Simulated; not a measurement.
```json
{"subject": "Lattice dynamics of Ba3PbO (Pm-3m)", "lattice_ang": [[5.4137, 0.0, -0.0], [0.0, 5.4137, -0.0], [-0.0, -0.0, 5.4137]], "atoms": [["Ba", 0.0, 0.5, 0.5], ["Ba", 0.5, 1.0, 0.5], ["Ba", 0.5, 0.5, 1.0], ["Pb", 1.0, 0.0, 0.0], ["O", 0.5, 0.5, 0.5]], "method": "DFT PBEsol, scalar-relativistic, plane waves, PAW; PAW set soft_1", "program": "unnamed code", "settings_of_one_run": "cutoff 420 eV, 8×8×8 k-mesh, 2×2×2 q-mesh, Methfessel-Paxton occupations, smearing width 0.2 eV, PAW set soft 1", "cost": "4 runs, 9.7 min in all on 4 threads of Arm Neoverse V1, shared host (the runs of this entry)", "notes": "The program’s warnings: eigensolver not converged and vibrations at or below zero. With no gap, or one that is small against the smearing, the frequencies hang on the k mesh and the smearing, most of all near Kohn anomalies. Spin-orbit coupling is left out, which can matter for the heavy elements here. The PAW files were made for PBE and serve the other functionals too. A phonon run warned that its eigensolver left some bands unconverged in a pass. These are harmonic frequencies at zero temperature: anharmonic shifts, linewidths and thermal expansion are left out.", "results": {"space_group_after_relaxation_within_0p01_a": "Pm-3m", "volume_per_atom": "31.7 Å³", "electronic_character": "no gap on this mesh", "highest_optical_mode_at_the_zone_centre_no_lo_to_term": "155 cm⁻¹", "lowest_optical_zone_centre_mode": "41.4 cm⁻¹", "lowest_mode_on_the_q_mesh_acoustic_modes_at_gamma_apart": "-14.1 cm⁻¹", "highest_frequency_on_the_path_or_at_a_solved_wavevector": "284 cm⁻¹", "imaginary_modes_on_the_2x2x2_q_mesh": "yes"}}
```

[Logs are printed without paths, hosts, clocks, repeated set-up lines and the standing remarks that a program may print on its own settings, such as how far it seeks lower states.]

[Hosts, paths, dates, database ids (printed as entryN), source tags and the programs' standing remarks are cut or masked in the printed files.]
